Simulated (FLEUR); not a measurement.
### TbCu: which magnetic order is lowest

It takes space group Pm-3m (No. 221, cubic). Conventional cell: a = 3.456 Å, b = 3.456 Å, c = 3.456 Å, α = 90.00°, β = 90.00°, γ = 90.00°. Nearest to Tb lie 8 Cu at 2.99 Å. Nearest to Cu lie 8 Tb at 2.99 Å. Farther neighbours are not listed.

```
method                                                                      : PBE with U = 6 eV on Tb f; all-electron FLAPW, Dirac cores, scalar-relativistic bands (and 1 further level or step)
program                                                                     : FLEUR MaX-R8.1
settings of one run                                                         : kmax 3.6 1/bohr, gmax 10.8 1/bohr, muffin tin radii Tb: 2.76, Cu: 2.76 bohr, lmax Tb: [10, 8], Cu: [10, 8], hist occupations, smearing width 0.08 eV, mixer Anderson, mixing 0.05, max iterations 130, stop 0.0001 me/bohr³, collinear spin, 8×4×8 k-mesh, double counting FLL, mesh matched on, seeded occupations whole cubic f orbitals, Hund's first rule, starting moments 6 -6 0 0 μB
cost                                                                        : 4 runs, 30 min in all on 4 MPI ranks of Arm Neoverse V1, shared host (the runs of this entry)
notes                                                                       : Known weakness: open f shell state may not be lowest. The f shell was seeded by Hund’s rules, so the run need not end in the lowest state; crystal-field states that mix several m can carry less. This is the lowest of 3 finished starts, no proof of the ground state.
lowest state found                                                          : antiferromagnetic (initial antiferro q=(0,1/2,1/2) +-)
largest site spin moment                                                    : 6.18 μB
next finished state                                                         : antiferromagnetic, 5.10 meV a seeded atom higher
orbital moment on the atom of largest spin, along its spin (spin–orbit run) : 2.95 μB
spin plus orbital moment                                                    : Tb 9.10 μB
```

The lowest state found is antiferromagnetic, reached from the start antiferro q=(0,1/2,1/2) +-, with moments up to 6.18 μB. The next finished state costs 5.1 meV a seeded atom.

[Logs and program files are shortened in this print: banners, set-up blocks, solver, clock and traceback lines can be left out without a mark of their own.]

[Logs are printed without paths, hosts, clocks, repeated set-up lines and the standing remarks that a program may print on its own settings, such as how far it seeks lower states.]

[Hosts, paths, dates, database ids (printed as entryN), source tags and the programs' standing remarks are cut or masked in the printed files.]

[Where a cell is said to come from a database of computed structures, the database is the Materials Project.]
